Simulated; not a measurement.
### In2Au (Fm-3m): phonon-mediated transition temperature

It takes space group Fm-3m (No. 225, cubic). Conventional cell: a = 6.538 Å, b = 6.538 Å, c = 6.538 Å, α = 90.00°, β = 90.00°, γ = 90.00°. Nearest to In lie 4 Au at 2.83 Å. Nearest to Au lie 8 In at 2.83 Å. Farther neighbours are not listed.

```
method                                 : DFT PBEsol, scalar-relativistic, plane waves, PAW; PAW set soft_1
program                                : unnamed code
settings of one run                    : cutoff 420 eV, 16×16×16 k-mesh, Methfessel-Paxton occupations, smearing width 0.2 eV, 20×20×20 scattering mesh, 4×4×4 q-mesh, PAW set soft 1
cost                                   : 6 runs, 2.5 min in all on 1 × NVIDIA GB200 with 16 threads of Arm Neoverse V2, shared host (the runs of this entry)
notes                                  : The resistivity is not converged: the component that moves most changes by 12 % between the two finest meshes at 300 K. No spin–orbit coupling, which matters for Au. The run’s transport test calls it not converged in the mesh; ρ(300 K) moves by 12 % in the component that moves most. μ* is a typed number, phonons are harmonic, and spin fluctuations are left out; at μ* = 0.13 McMillan’s formula turns 1 % in λ into about 8.2 % in Tc.
meshes                                 : q 4×4×4, k 16×16×16, scattering 20×20×20
coupling constant λ                    : 0.389
log mean phonon energy ħω_log          : 8.02 meV
Allen–Dynes Tc at μ* = 0.1             : 0.338 K
Allen–Dynes Tc at μ* = 0.13            : 0.138 K
anisotropic Eliashberg Tc at μ* = 0.1  : 0.3 K
anisotropic Eliashberg Tc at μ* = 0.13 : 0.124 K
```

In the last run (PBEsol, q 4×4×4, k 16×16×16, scattering 20×20×20), with λ = 0.39 and ħω_log = 8.02 meV, Tc at μ* = 0.13 is 0.14 K by McMillan's formula, 0.14 K by Allen and Dynes's and 0.12 K by the anisotropic Eliashberg equations. Allen and Dynes's formula meets the measured 0.2 K at μ* near 0.12.

**Tc of IrO2 (P4_2/mnm) from its phonons**

Symmetry: P4_2/mnm, No. 136, tetragonal system. Conventional cell: a = 4.529 Å, b = 4.529 Å, c = 3.180 Å, α = 90.00°, β = 90.00°, γ = 90.00°. Ir has 6 O at 1.98 to 2.01 Å nearest. O has 3 Ir at 1.98 to 2.01 Å nearest. Farther neighbours and most contacts between anions are not listed.

```
method                        : DFT PBE, scalar-relativistic, plane waves, PAW; PAW set soft_1
program                       : unnamed code
settings of one run           : cutoff 420 eV, 9×9×12 k-mesh, Methfessel-Paxton occupations, smearing width 0.2 eV, 12×12×16 scattering mesh, 3×3×4 q-mesh, PAW set soft 1
cost                          : 6 runs, 3.1 min in all on 1 × NVIDIA GB200 with 16 threads of Arm Neoverse V2, shared host (the runs of this entry)
notes                         : This run has no spin polarisation, although Ir can carry a moment. The program’s warnings: phonon interpolation lacks quadrupole term. No spin–orbit coupling, which matters for Ir. The run’s transport test calls it not converged in the mesh; ρ(300 K) moves by 8 % in the component that moves most. μ* is a typed number, phonons are harmonic, and spin fluctuations are left out; with λ this near or under μ*(1 + 0.62 λ), the formulas give Tc only to its order of magnitude, or none.
meshes                        : q 3×3×4, k 9×9×12, scattering 12×12×16
coupling constant λ           : 0.159
log mean phonon energy ħω_log : 46.0 meV
```

In the last run (PBE, q 3×3×4, k 9×9×12, scattering 12×12×16), with λ = 0.16 and ħω_log = 46.0 meV, Tc at μ* = 0.13 is under 1 mK by the formulas. In that run Allen and Dynes's formula gives no transition above 0.05 K at μ* = 0.10 or more.

**Lu (P6_3/mmc): Migdal–Eliashberg transition temperature**

It takes space group P6_3/mmc (No. 194, hexagonal). Conventional cell: a = 3.505 Å, b = 3.505 Å, c = 5.463 Å, α = 90.00°, β = 90.00°, γ = 120.00°. Nearest to Lu lie 12 Lu at 3.40 to 3.50 Å.

```xyz
2
Lattice="3.5047 0.0000 0.0000 -1.7524 3.0352 0.0000 0.0000 0.0000 5.4632" Properties=species:S:1:pos:R:3 pbc="T T T"
Lu    0.0000    2.0235    1.3658
Lu    1.7524    1.0117    4.0974
```

```
method                                 : DFT PBE, scalar-relativistic, plane waves, PAW; PAW set soft_1
program                                : unnamed code
settings of one run                    : cutoff 420 eV, 18×18×9 k-mesh, Methfessel-Paxton occupations, smearing width 0.2 eV, 36×36×20 scattering mesh, 6×6×3 q-mesh, PAW set soft 1
cost                                   : 8 runs, 9.6 min in all on 1 × NVIDIA GB200 with 16 threads of Arm Neoverse V2, shared host (the runs of this entry)
notes                                  : The run’s transport test calls it not converged in the mesh; ρ(300 K) moves by 2 % in the component that moves most. μ* is a typed number, phonons are harmonic, and spin fluctuations are left out; at μ* = 0.13 McMillan’s formula turns 1 % in λ into about 4.6 % in Tc.
meshes                                 : q 6×6×3, k 18×18×9, scattering 36×36×20
coupling constant λ                    : 0.523
log mean phonon energy ħω_log          : 8.72 meV
Allen–Dynes Tc at μ* = 0.1             : 1.49 K
Allen–Dynes Tc at μ* = 0.13            : 0.939 K
anisotropic Eliashberg Tc at μ* = 0.1  : 1.51 K
anisotropic Eliashberg Tc at μ* = 0.13 : 0.957 K
```

In the last run (PBE, q 6×6×3, k 18×18×9, scattering 36×36×20), with λ = 0.52 and ħω_log = 8.72 meV, Tc at μ* = 0.13 is 0.92 K by McMillan's formula, 0.94 K by Allen and Dynes's and 0.96 K by the anisotropic Eliashberg equations. Raising μ* from 0.10 to 0.16 lowers the Allen–Dynes value from 1.5 to 0.53 K.

[Logs are printed without paths, hosts, clocks, repeated set-up lines and the standing remarks that a program may print on its own settings, such as how far it seeks lower states.]

[Hosts, paths, dates, database ids (printed as entryN), source tags and the programs' standing remarks are cut or masked in the printed files.]
